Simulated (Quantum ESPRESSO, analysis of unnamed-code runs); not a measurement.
# V_Cl in LiCl (Fm-3m): configuration coordinates (+1/0) (Quantum ESPRESSO), part 2 of 2

How strongly does a change of charge (+1/0) at V_Cl couple to the lattice of LiCl (Fm-3m)? Model: a cell of 32 host atoms with 1 Cl taken out.

Quantum ESPRESSO 7.5; Quantum ESPRESSO plane-wave DFT, PBE, GBRV 1.5 PBE potentials; two charge states of a defect supercell and the line between their minima.

So far: Starting point; Relaxation at charge +1.

## 3. Relaxation at charge 0

Level of this step: Quantum ESPRESSO plane-wave DFT, PBE, GBRV 1.5 PBE potentials; relaxation of all atoms of a defect supercell at fixed charge in a uniform background (Quantum ESPRESSO).

The state with one electron more starts from the ideal cell with other random displacements.

pw.in reads:

```
&CONTROL
  calculation = 'relax'
  prefix = 'pwscf'
  outdir = './tmp'
  pseudo_dir = './pseudo'
  tprnfor = .true.
  disk_io = 'low'
  nstep = 90
  forc_conv_thr = 0.00047
  etot_conv_thr = 0.0001
/
&SYSTEM
  ibrav = 0
  nat = 31
  ntyp = 2
  ecutwfc = 45
  ecutrho = 360
  nbnd = 85
  occupations = 'smearing'
  smearing = 'fd'
  degauss = 0.00073499
  nspin = 2
  starting_magnetization(1) = 0.1667
  starting_magnetization(2) = 0.0714
  tot_magnetization = 1
  nosym = .true.
/
&ELECTRONS
  conv_thr = 3d-08
  electron_maxstep = 100
  mixing_beta = 0.3
/
&IONS
  ion_dynamics = 'bfgs'
/
ATOMIC_SPECIES
Li     6.9400 li_pbe_v1.4.uspp.F.UPF
Cl    35.4500 cl_pbe_v1.4.uspp.F.UPF
CELL_PARAMETERS angstrom
  -5.1480326619    5.1480326619    5.1480326619
   5.1480326619   -5.1480326619    5.1480326619
   5.1480326619    5.1480326619   -5.1480326619
ATOMIC_POSITIONS crystal
Li     0.0008420442    0.0023827190    0.0015249420
Li    -0.0019544224    0.2456598507    0.7486244068
[... 3 atom lines left out ...]
Li     0.2507233821    0.2507663950    0.4994429866
Li     0.2483787149    0.5006420797    0.2492515080
[... 2 atom lines left out ...]
Li     0.4989661514    0.2499573089    0.2492690579
[... 1 atom line left out ...]
Li     0.4986895655    0.7443551298    0.7481323567
[... 2 atom lines left out ...]
Li     0.7495050714    0.5017013163    0.7520045069
Li     0.7501798276    0.7513675901    0.4983464276
[... 14 atom lines left out ...]
Cl     0.7498117406    0.7495925928   -0.0006604143
K_POINTS gamma
```

Started as:

```bash
OMP_NUM_THREADS=1 mpirun -n 4 pw.x -in pw.in > pw.out
```

The program printed:

```text
[shortened: banners, details of potentials and solvers, and blank lines are left out]
[banner, memory and clock lines left out]
     gamma-point specific algorithms are used
     bravais-lattice index     =            0
     lattice parameter (alat)  =      16.8500  a.u.
     unit-cell volume          =    3682.8198 (a.u.)^3
     number of atoms/cell      =           31
     number of atomic types    =            2
     number of electrons       =       153.00 (up:  77.00, down:  76.00)
     number of Kohn-Sham states=           85
     kinetic-energy cutoff     =      45.0000  Ry
     charge density cutoff     =     360.0000  Ry
     scf convergence threshold =      3.0E-08
     mixing beta               =       0.3000
     number of iterations used =            8  plain     mixing
     energy convergence thresh.=      1.0E-04
     force convergence thresh. =      4.7E-04
     Exchange-correlation=  SLA  PW   PBX  PBC
                           (   1   4   3   4   0   0   0)
     nstep                     =           90
     crystal axes: (cart. coord. in units of alat)
               a(1) = (  -0.577350   0.577350   0.577350 )
               a(2) = (   0.577350  -0.577350   0.577350 )
               a(3) = (   0.577350   0.577350  -0.577350 )
     PseudoPot. # 1 for Li read from file:
     li_pbe_v1.4.uspp.F.UPF
     Pseudo is Ultrasoft, Zval =  3.0
     PseudoPot. # 2 for Cl read from file:
     cl_pbe_v1.4.uspp.F.UPF
     Pseudo is Ultrasoft + core correction, Zval =  7.0
[...]
atomic species   valence    mass     pseudopotential
     Li                3.00     6.94000     Li( 1.00)
[...]
number of bfgs steps    =  11
     energy             old  =    -734.8725830811 Ry
     energy             new  =    -734.8726173832 Ry
     CASE: energy            _new < energy            _old
     new trust radius        =       0.0100550237 bohr
[...]
ATOMIC_POSITIONS (crystal)
Li               0.0001230345        0.0001906799       -0.0002781491
[...]
Self-consistent Calculation
     iteration #  1     ecut=    45.00 Ry     beta= 0.30
     total energy              =    -734.87265052 Ry
     estimated scf accuracy    <       0.00001721 Ry
     total magnetization       =     1.00 Bohr mag/cell
[...]
iteration #  7     ecut=    45.00 Ry     beta= 0.30
[...]
k = 0.0000 0.0000 0.0000 (  9375 PWs)   bands (ev):
   -42.3368 -42.3362 -42.3356 -42.3351 -42.3350 -42.3340 -42.3084 -42.3078
[...]
k = 0.0000 0.0000 0.0000 (  9375 PWs)   bands (ev):
   -42.3325 -42.3319 -42.3314 -42.3309 -42.3308 -42.3297 -42.3083 -42.3078
[...]
the spin up/dw Fermi energies are     6.2161    2.9725 ev
!    total energy              =    -734.87265167 Ry
     estimated scf accuracy    <          1.9E-10 Ry
[...]
total magnetization       =     1.00 Bohr mag/cell
     absolute magnetization    =     1.03 Bohr mag/cell
     convergence has been achieved in   7 iterations
     Forces acting on atoms (cartesian axes, Ry/au):
     atom    1 type  1   force =    -0.00006572   -0.00009731   -0.00008444
[...]
Total force =     0.001444     Total SCF correction =     0.000030
[...]
bfgs converged in  13 scf cycles and  12 bfgs steps
[...]
End of BFGS Geometry Optimization
     Final energy             =    -734.8726516743 Ry
[...]
ATOMIC_POSITIONS (crystal)
Li               0.0001230345        0.0001906799       -0.0002781491
```

Relaxation path:

```csv
step,energy less that of the first step (eV)
0,0.0000
1,-0.0041
2,-0.0082
3,-0.0135
4,-0.0196
5,-0.0250
6,-0.0261
7,-0.0262
8,-0.0264
9,-0.0267
10,-0.0271
11,-0.0275
12,-0.0280
```

The atoms that moved most (Å):

```
atom      dx      dy      dz  length
Cl24  -0.037   0.031   0.004   0.049
Cl22   0.027   0.019  -0.023   0.040
Cl26  -0.007  -0.020   0.031   0.037
Cl28  -0.003   0.013  -0.033   0.036
Li12   0.027  -0.010   0.018   0.034
Cl29   0.016  -0.023   0.002   0.028
Cl30   0.017   0.002  -0.022   0.028
 Li4  -0.002  -0.025   0.009   0.026
```

Final coordinates:

```
CELL_PARAMETERS angstrom
-5.14803 5.14803 5.14803
5.14803 -5.14803 5.14803
5.14803 5.14803 -5.14803
ATOMIC_POSITIONS crystal
Li 0.00012 0.00019 0.99972
Li 0.99911 0.24808 0.74883
Li 0.99864 0.49830 0.49854
Li 0.00058 0.74974 0.25094
Li 0.24999 0.99932 0.74956
Li 0.24887 0.24884 0.49858
Li 0.24847 0.50049 0.24774
Li 0.24921 0.75028 0.99864
Li 0.50039 0.99924 0.49900
Li 0.49940 0.24848 0.24791
Li 0.49937 0.49943 0.99799
Li 0.49954 0.74879 0.74982
Li 0.74909 0.00037 0.24882
Li 0.74934 0.25024 0.99836
Li 0.75158 0.50106 0.75154
Li 0.75096 0.75131 0.49855
Cl 0.99975 0.99968 0.49892
Cl 0.00212 0.25119 0.24996
Cl 0.99965 0.50002 0.99910
Cl 0.99692 0.74850 0.74782
Cl 0.25114 0.00275 0.25054
Cl 0.25085 0.25079 0.00125
Cl 0.25057 0.49910 0.74718
Cl 0.25100 0.74850 0.49934
Cl 0.49943 0.99955 0.99885
Cl 0.50010 0.25125 0.74750
Cl 0.49918 0.74834 0.24981
Cl 0.74821 0.99680 0.74757
Cl 0.74833 0.25096 0.49894
Cl 0.74818 0.49976 0.25042
Cl 0.74821 0.74845 0.99675
```

Levels next to the filling edge at the end (bands from 1, the run's own zero):

```csv
spin,band,energy (eV),filled by count
up,73,0.935,yes
up,74,1.147,yes
up,75,1.148,yes
up,76,1.149,yes
up,77,5.354,yes
up,78,7.861,no
up,79,8.509,no
up,80,8.517,no
up,81,8.519,no
up,82,9.043,no
down,72,0.948,yes
down,73,0.948,yes
down,74,1.154,yes
down,75,1.154,yes
down,76,1.155,yes
down,77,6.363,no
down,78,8.008,no
down,79,8.880,no
down,80,8.886,no
down,81,8.887,no
```

First to last step the energy falls by 0.028 eV; the largest move, 0.049 Å, is that of Cl24.

## 4. Single points along the line

The straight line between the two minima reduces the change of structure to one coordinate; points past both ends test how harmonic the wells are.

R(λ) = R₀ + λ (R₁ − R₀), centre of mass held: λ = 0 is the minimum of charge 0, λ = 1 that of charge +1. One of the runs, charge +1 at λ = 0:

pw.in reads:

```
&CONTROL
  calculation = 'scf'
  prefix = 'pwscf'
  outdir = './tmp'
  pseudo_dir = './pseudo'
  tprnfor = .true.
  disk_io = 'low'
/
&SYSTEM
  ibrav = 0
  nat = 31
  ntyp = 2
  ecutwfc = 45
  ecutrho = 360
  nbnd = 84
  occupations = 'smearing'
  smearing = 'fd'
  degauss = 0.00073499
  tot_charge = 1
  nosym = .true.
/
&ELECTRONS
  conv_thr = 3d-08
  electron_maxstep = 100
  mixing_beta = 0.5
  startingpot = 'file'
  startingwfc = 'file'
/
ATOMIC_SPECIES
Li     6.9400 li_pbe_v1.4.uspp.F.UPF
Cl    35.4500 cl_pbe_v1.4.uspp.F.UPF
CELL_PARAMETERS angstrom
  -5.1480326619    5.1480326619    5.1480326619
   5.1480326619   -5.1480326619    5.1480326619
   5.1480326619    5.1480326619   -5.1480326619
ATOMIC_POSITIONS crystal
Li     0.0001230345    0.0001906799   -0.0002781491
Li    -0.0008927566    0.2480773772    0.7488287308
[... 3 atom lines left out ...]
Li     0.2488720983    0.2488439718    0.4985783635
Li     0.2484682137    0.5004892377    0.2477363917
[... 2 atom lines left out ...]
Li     0.4993955915    0.2484773729    0.2479086247
[... 1 atom line left out ...]
Li     0.4995357856    0.7487860943    0.7498235080
[... 2 atom lines left out ...]
Li     0.7515780693    0.5010555187    0.7515412149
Li     0.7509587072    0.7513145734    0.4985540324
[... 14 atom lines left out ...]
Cl     0.7482124753    0.7484454999   -0.0032501750
K_POINTS gamma
```

The program printed:

```text
[shortened: banners, details of potentials and solvers, and blank lines are left out]
[banner, memory and clock lines left out]
     gamma-point specific algorithms are used
     bravais-lattice index     =            0
     lattice parameter (alat)  =      16.8500  a.u.
     unit-cell volume          =    3682.8198 (a.u.)^3
     number of atoms/cell      =           31
     number of atomic types    =            2
     number of electrons       =       152.00
     number of Kohn-Sham states=           84
     kinetic-energy cutoff     =      45.0000  Ry
     charge density cutoff     =     360.0000  Ry
     scf convergence threshold =      3.0E-08
     mixing beta               =       0.5000
     number of iterations used =            8  plain     mixing
     Exchange-correlation=  SLA  PW   PBX  PBC
                           (   1   4   3   4   0   0   0)
     crystal axes: (cart. coord. in units of alat)
               a(1) = (  -0.577350   0.577350   0.577350 )
[...]
The initial density is read from file :
     ./tmp/pwscf.save/charge-density
     Self-consistent Calculation
     iteration #  1     ecut=    45.00 Ry     beta= 0.50
[...]
total energy              =    -735.90291505 Ry
     estimated scf accuracy    <       9.49864217 Ry
     iteration #  2     ecut=    45.00 Ry     beta= 0.50
[...]
total energy              =    -735.25739613 Ry
     estimated scf accuracy    <       0.00000045 Ry
     iteration #  9     ecut=    45.00 Ry     beta= 0.50
[...]
k = 0.0000 0.0000 0.0000 (  9375 PWs)   bands (ev):
   -42.5543 -42.5422 -42.5379 -42.5373 -42.5342 -42.5311 -42.0720 -42.0711
[...]
the Fermi energy is     2.8708 ev
!    total energy              =    -735.25739623 Ry
     estimated scf accuracy    <       0.00000002 Ry
[...]
convergence has been achieved in   9 iterations
     Forces acting on atoms (cartesian axes, Ry/au):
     atom    1 type  1   force =    -0.00008988   -0.00010271   -0.00008629
[...]
Total force =     0.082810     Total SCF correction =     0.000224
```

Energies over each state's relaxed minimum (eV):

| λ | Q (amu½ Å) | charge +1 | charge 0 |
| --- | --- | --- | --- |
| -0.4 | -0.674 | 1.1348 | 0.0593 |
| 0 | 0.000 | 0.5922 | 0.0000 |
| 0.5 | 0.843 | 0.1538 | 0.0939 |
| 1 | 1.686 | 0.0000 | 0.3783 |
| 1.4 | 2.360 | 0.1124 | 0.7634 |

## 5. Configuration-coordinate diagram

Each curve is fitted by a parabola E = ½ Ω² Q² through its minimum; S = relaxation energy / ħΩ.

ΔQ = 1.686 amu½ Å, ΔR = 0.568 Å, modal mass 8.8 amu.

```csv
state,ħΩ (meV),relaxation energy (eV),S,largest miss (meV)
charge +1,41.4,0.592,14.30,19.2
charge 0,33.7,0.378,11.21,8.6
```

## 6. Results

```json
{
 "ΔQ": "1.69 amu½ Å",
 "relaxation energy of charge plus 1": "0.59 eV",
 "relaxation energy of charge 0": "0.38 eV",
 "Huang–Rhys factor of charge 0": "11.2"
}
```

**Reading.** The change of charge moves the atoms by ΔQ = 1.69 amu½ Å, and the cell's lattice takes up 0.59 eV (charge +1) and 0.38 eV (charge 0). From the minimum of charge 0 to that of charge +1 the largest moves are 0.22 to 0.24 Å, by 6 Li atoms, 2.6 Å from the defect's centre. These are differences at fixed charge from uncorrected cell energies; ions beyond the cell can't answer, so in an ionic host they are too small. No level is placed here, since that needs the host's edges and a correction. Limits: one start from small random displacements, which can miss a deeper distorted minimum; one cell of 31 atoms at the zone centre, images 8.9 Å apart; that one point can miss the host's band edges, so a level near an edge may be bound by the sampling alone; PBE makes the gap too small and tends to spread out bound carriers.

[Logs are printed without paths, hosts, clocks, repeated set-up lines and the standing remarks that a program may print on its own settings, such as how far it seeks lower states.]

[Hosts, paths, dates, database ids (printed as entryN), source tags and the programs' standing remarks are cut or masked in the printed files.]
